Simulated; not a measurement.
# MnCl2 with antiparallel moments: unfolded bands, part 3 of 3

How much of the parent's band structure survives the magnetic order in MnCl2 with antiparallel moments?

DFT, r2SCAN, plane-wave PAW, default files, scalar-relativistic.

So far, gap on the k-mesh (eV): step 2 (effective bands) 3.14. Also absolute magnetization (μB): step 2 9.71.

The database entry behind the starting cell has ideal inner coordinates that were not refined, so it need not match the best structure at ambient conditions.

**3. The host crystal**

System of this step: MnCl2. Symmetry: R-3m, No. 166, trigonal system. Conventional cell: a = 3.686 Å, b = 3.686 Å, c = 17.470 Å, α = 90.00°, β = 90.00°, γ = 120.00°. Nearest to Mn lie 6 Cl at 2.58 Å. Nearest to Cl lie 3 Mn at 2.58 Å. Farther neighbours and most contacts between anions are not listed.

The perfect host is the reference for the supercell.

input.yaml reads:

```yaml
crystal:
  lattice:
    - [1.843, 1.0640565461, 5.8233333333]
    - [-1.843, 1.0640565461, 5.8233333333]
    - [0.0, -2.1281130922, 5.8233333333]
  atoms:
    - { symbol: Mn, position: [0.0, 0.0, 0.0], spin: 4.0 }
    - { symbol: Cl, position: [0.75, 0.75, 0.75] }
    - { symbol: Cl, position: [0.25, 0.25, 0.25] }
magnetization:
  spin_polarized: true
kpoints:
  mp_grid: { grid: [10, 10, 10] }
  band_path:
    path:
      - [[0.0, 0.0, 0.0], [0.5, 0.5, 0.5], [0.811075, 0.188925, 0.5]]
      - [[0.5, -0.188925, 0.188925], [0.5, 0.0, 0.0], [0.0, 0.0, 0.0], [0.344463, -0.344463, 0.0]]
      - [[0.655537, 0.0, 0.344463], [0.5, 0.0, 0.5]]
    npoints: 11
scf:
  occupations: { method: fermi_dirac, width: 0.02 }
  n_extra_bands: 12
hamiltonian:
  xc: r2scan
  pseudopotentials: { kind: paw }
output:
  forces: true
  stress: true
  dos:
    projected: true
    de: 0.05
    e_range: [-30, 12]
    nscf_kmesh: { grid: [12, 12, 12] }
  fatbands: true
```

The run is started by

```console
$ dft run input.yaml --threads 4 --pin off --max-ram 10240MiB --backend cpu --events-out ev --progress --plain --runs-dir out
```

Numbers of over 12 decimals in the logs are rounded to 6 here.

What it wrote:

```text
[...]
Crystal: 3 atoms, lattice volume = 68.519 Å³
Basis set: ecut = 500 eV, 1761 PW (Γ), FFT grids on a1−a3, a2−a3, a3, exchange–correlation on 108×108×192 points (64 copies of the dense FFT grid, shifted against one another)
Bands: 27, of which v1, the nominal top of the filled ones, is band 15 counted from 1 (14 counted from 0)
Symmetry: 12 space group operations
[...]
k-points: 116 of 1000
[...]
Starting moments: Σ|m| = 4 μB on 1 of 3 sites
[...]
SCF iter   1: F=—  HF=-6078.590518 eV  |F-HF|=—  |Δ(HF+E_count)|=         —  Δρ=1.10e-1 (↑1.10e-1 ↓5.31e-2)  dr2=2.21e1  dr2_τ=5.88e-2  dr2_m=8.79e-1  M=4.948 μB ∫|m|=4.948 μB  β_m=1.00  ethr=3.10e-3  ⟨swp⟩=6.0  Hψ=29577  notcnv=0  defer=66
[...]
spin=Collinear: Kerker preconditioning applied to the charge; magnetization (m = ρ↑ − ρ↓) channel mixes plain (no charge-response kernel on spin).
SCF iter   2: F=—  HF=-6076.373917 eV  |F-HF|=—  |Δ(HF+E_count)|=    2.22e0  Δρ=3.91e-2 (↑3.91e-2 ↓2.90e-2)  dr2=6.15e0  dr2_τ=3.98e-2  dr2_m=2.53e-2  M=5.000 μB ∫|m|=5.006 μB  β_m=1.00  ethr=3.10e-3  ⟨swp⟩=3.1  Hψ=14722  notcnv=0  defer=1099  κ⁻¹=1.0e0(r=1)
[...]
SCF iter  15: F=-6075.836769 eV  HF=-6075.836769 eV  |F-HF|=5.69e-10  |Δ(HF+E_count)|=   1.31e-9  Δρ=6.68e-7 (↑5.23e-7 ↓6.68e-7)  dr2=1.50e-9  dr2_τ=1.29e-11  dr2_m=1.32e-11  M=5.000 μB ∫|m|=5.001 μB  ethr=9.51e-12  ⟨swp⟩=7.6  Hψ=33193  notcnv=0
SCF 1 converged in 15 iterations: F = -6075.836769 eV  dr2 = 1.50e-9
[...]
NSCF: frozen V_eff on 69 k-points
[...]
SCF converged after 15 iterations
Magnetization: 5.0000 μB (17.0000 up, 12.0000 down)
Absolute magnetization: 5.0012 μB (∫|ρ↑−ρ↓|, with the PAW one-centre terms)
[...]
Per-site moments (μB) at R_I (Å): [(4.495144, 1.063604), (0.095176, 1.063604), (0.095176, 1.063604)]
Free energy (F): -6075.836769 eV
[...]
Internal energy: -6075.836769 eV  (E = F + TS)
E sigma→0 (E₀):  -6075.836769 eV
Fermi energy:    5.668711 eV
[...]
--- Forces (eV/Å), atoms counted from 1 ---
  atom   1  Mn    -0.00000000     0.00000000     0.00000000
  atom   2  Cl     0.00000000    -0.00000000    -0.56335949
  atom   3  Cl     0.00000000     0.00000000     0.56335949
  max |Σ_I F_I| component: 3.29e-32 eV/Å
--- Stress (GPa, compression-positive) ---
       -1.280749       0.000000       0.000000
        0.000000      -1.280749      -0.000000
        0.000000      -0.000000      -2.186376
  P = ⅓ Tr σ = -1.5826 GPa (-15.826 kbar)
--- Band table (eV; the first three rows and the last of 232) ---
  k-point 0 ↑: bands = [... 11 lower, 2.4302, 2.5442, 2.5442, 2.7904, 4.1332, 4.1332, 8.2999, 10.3034, ... 8 higher]
  k-point 1 ↑: bands = [... 11 lower, 2.2627, 2.5977, 2.6348, 2.7378, 4.0154, 4.0883, 8.6821, 10.6933, ... 8 higher]
  k-point 2 ↑: bands = [... 11 lower, 2.1727, 2.3373, 2.6983, 2.7136, 3.8598, 4.0064, 9.5063, 11.4423, ... 8 higher]
  k-point 115 ↓: bands = [... 11 lower, 2.5620, 7.6534, 7.6534, 7.7539, 8.5759, 8.5759, 10.8726, 11.0926, ... 8 higher]
```

Run time: 15 s. Hardware: 4 threads of INTEL XEON PLATINUM 8581C at 2.30GHz (Emerald Rapids), shared host; peak memory 0.9 GiB.

This step gave:

```
free energy                  : -6075.8368 eV
Fermi energy                 : 5.669 eV
magnetization                : 5.000 μB
absolute magnetization       : 5.001 μB
site moments                 : 4.495, 0.09518, 0.09518 μB
symmetry operations          : 12
pressure                     : -1.583 GPa
gap on the k-mesh            : 2.865 eV
gap on the path              : 2.865 eV
least direct gap on the path : 2.869 eV
valence top on path          : 0 eV
```

The electronic bands at the labelled points (eV, zero at the valence-band maximum; # counts the bands kept):

| point | up #8 | up #9 | up #10 | up #11 | down #3 | down #4 | down #5 | down #6 |
| --- | --- | --- | --- | --- | --- | --- | --- | --- |
| Γ | -1.68 | -1.43 | -0.09 | -0.09 | -2.43 | -1.52 | -1.52 | -1.27 |
| 0.45 of the way | -1.74 | -1.63 | -0.05 | -0.05 | -2.39 | -1.75 | -1.58 | -1.58 |
| T | -1.82 | -1.69 | 0.00 | 0.00 | -2.33 | -2.33 | -1.66 | -1.66 |
| 0.45 of the way | -1.63 | -1.39 | -0.58 | -0.19 | -2.51 | -2.31 | -2.19 | -1.93 |
| H2 | -1.71 | -1.66 | -0.44 | -0.32 | -3.38 | -3.04 | -2.32 | -2.25 |
| jump to H0 | -1.71 | -1.66 | -0.44 | -0.32 | -3.38 | -3.04 | -2.32 | -2.25 |
| 0.45 of the way | -1.78 | -1.62 | -0.45 | -0.34 | -3.25 | -3.02 | -2.42 | -2.42 |
| L | -1.95 | -1.73 | -0.40 | -0.23 | -2.79 | -2.67 | -2.51 | -2.34 |
| 0.45 of the way | -1.58 | -1.52 | -0.40 | -0.25 | -3.08 | -2.50 | -2.00 | -1.79 |
| Γ | -1.68 | -1.43 | -0.09 | -0.09 | -2.43 | -1.52 | -1.52 | -1.27 |
| 0.45 of the way | -1.64 | -1.43 | -0.47 | -0.14 | -3.06 | -2.64 | -2.10 | -1.69 |
| S0 | -1.68 | -1.67 | -0.43 | -0.34 | -3.63 | -3.00 | -2.37 | -2.26 |
| jump to S2 | -1.68 | -1.67 | -0.43 | -0.34 | -3.63 | -3.00 | -2.37 | -2.26 |
| 0.55 of the way | -1.86 | -1.73 | -0.24 | -0.11 | -2.92 | -2.51 | -2.29 | -2.11 |
| F | -1.95 | -1.77 | -0.04 | 0.00 | -2.57 | -2.31 | -2.28 | -2.06 |

Of the projections kept (Mn s, Mn d, Cl s, Cl p, not projected), the largest for each band there; the rest of the weight can lie on other orbitals:

| point | up #8 | up #9 | up #10 | up #11 | down #3 | down #4 | down #5 | down #6 |
| --- | --- | --- | --- | --- | --- | --- | --- | --- |
| Γ | Cl p 0.99 | Cl p 0.99 | Cl p 0.58 | Cl p 0.58 | Cl p 0.85 | Cl p 0.99 | Cl p 0.99 | Cl p 0.99 |
| T | Cl p 0.99 | Mn d 0.75 | Cl p 0.59 | Cl p 0.59 | Cl p 0.85 | Cl p 0.85 | Cl p 0.99 | Cl p 0.99 |
| H2 | Mn d 0.80 | Mn d 0.76 | Mn d 0.51 | Cl p 0.50 | Cl p 0.92 | Cl p 0.95 | Cl p 0.91 | Cl p 0.93 |
| H0 | Mn d 0.80 | Mn d 0.76 | Mn d 0.51 | Cl p 0.50 | Cl p 0.92 | Cl p 0.95 | Cl p 0.91 | Cl p 0.93 |
| L | Mn d 1.00 | Mn d 0.87 | Mn d 0.55 | Cl p 0.53 | Cl p 0.90 | Cl p 0.97 | Cl p 0.88 | Cl p 0.98 |
| Γ | Cl p 0.99 | Cl p 0.99 | Cl p 0.58 | Cl p 0.58 | Cl p 0.85 | Cl p 0.99 | Cl p 0.99 | Cl p 0.99 |

The spectra weight each projected shell by its atomic cross section (Dirac–Hartree–Slater) and angular factor, for unpolarised light with the analyser at 90° from the beam. Broadening, on top of any smearing of the DOS itself: a Gaussian of 0.35 eV and a Lorentzian of 0.2 eV plus 0 times the binding energy (full widths), Fermi edge at 20 K. Curves are cut 10 eV under the photon energy, above any shell that the free atom's threshold puts out of reach, or at the lower edge of the window: 11.2 eV at 21.2 eV, 17.2 eV at 100 eV, 17.2 eV at 1486.7 eV, 17.2 eV at 2150 eV and 17.2 eV at 8047.8 eV. Dipole terms alone, which is rough above 3 keV; no background, satellites or final-state effects.

Share of each shell in the spectrum's area (%), by photon energy:

| shell | 21.2 eV | 100 eV | 1486.7 eV | 2150 eV | 8047.8 eV |
| --- | --- | --- | --- | --- | --- |
| Mn 4s | 0.1 | 0.2 | 1.4 | 1.9 | 3.6 |
| Mn 3d | 11.8 | 60.0 | 12.3 | 8.0 | 1.2 |
| Cl 3s | 0.0 | 10.1 | 49.0 | 58.6 | 83.2 |
| Cl 3p | 88.1 | 29.6 | 37.3 | 31.4 | 12.0 |

This run is spin-polarised, with a net moment of 5.00 μB a cell.

**4. Outcome**

```yaml
least_gap_of_the_main_run_on_its_meshes_and_path: 3.14 eV
valence_top_among_the_solved_points: 0.00 eV, weight 0.52 at (0.50, 0.50, 0.50) of the small cell's zone
conduction_bottom_among_the_solved_points: 3.14 eV, weight 0.51 at (0.50, 0.50, 0.50) of the small cell's zone
weight_of_the_stored_levels_near_the_edges_6_ev_each_way_at_most_held_by_levels_of_under_half_a_state: 28 %, in 13.4 levels a point
strongest_listed_peak_within_13_ev_of_the_zero_at_1486p7_ev: 2.4 eV binding, mostly Cl 3p
strongest_listed_peak_within_13_ev_of_the_zero_at_21p2_ev: 2.4 eV binding, mostly Cl 3p
mn_3d_centre_of_the_filled_part: -2.26 eV (5.3 states an atom)
```

In MnCl2 with antiparallel moments, 24 % of the unfolded weight of the stored levels near the edges (6 eV each way at most) lies in levels of weight 0.8 or more, which follow one band of the small cell, and 28 % in levels under 0.5 (counting the strongest levels, 40 or so a point); close or degenerate levels can share a band's weight without a visible splitting, and the cell has a gap of 3.14 eV. At 21.2 eV the valence spectrum has its highest listed peaks within 10.8 eV at 0.3 eV (Cl 3p), 1.7 eV (Cl 3p), 2.4 eV (Cl 3p), 3.6 eV (Cl 3p) and 4.1 eV (Cl 3p). At 1486.7 eV the valence spectrum has its highest listed peaks within 13 eV at 0.3 eV (Cl 3p), 1.7 eV (Cl 3p), 2.4 eV (Cl 3p), 3.6 eV (Cl 3p) and 4.1 eV (Cl 3p), and the deeper Cl 3s line at 14.9 eV is higher still. The shell named is the one with most of the intensity, cross sections included, not always the one with most states there. In the main run, from 1486.7 eV towards hard X-rays the Cl 3s share grows by 30 points, as its cross section falls more slowly with photon energy than those of the shells it gains on. The state is magnetic, reached from one typed start. Semilocal Kohn–Sham gaps are too small. The cell isn't relaxed at this level (forces up to 0.56 eV/Å). Point labels of the unfolded spectra are those of the small cell's ideal zone; band tables of other cells use their own zones, and a strained cell shifts the points a little. In an ordered cell, fractional weights come from the new period, which folds the small cell's bands onto each other and mixes them.

[Logs are printed without paths, hosts, clocks, repeated set-up lines and the standing remarks that a program may print on its own settings, such as how far it seeks lower states.]

[Hosts, paths, dates, database ids (printed as entryN), source tags and the programs' standing remarks are cut or masked in the printed files.]

[Maps of the electrostatic potential energy from the program leave out the sawtooth potential of an applied field or a dipole correction, so their vacuum need not be flat; work functions include it.]
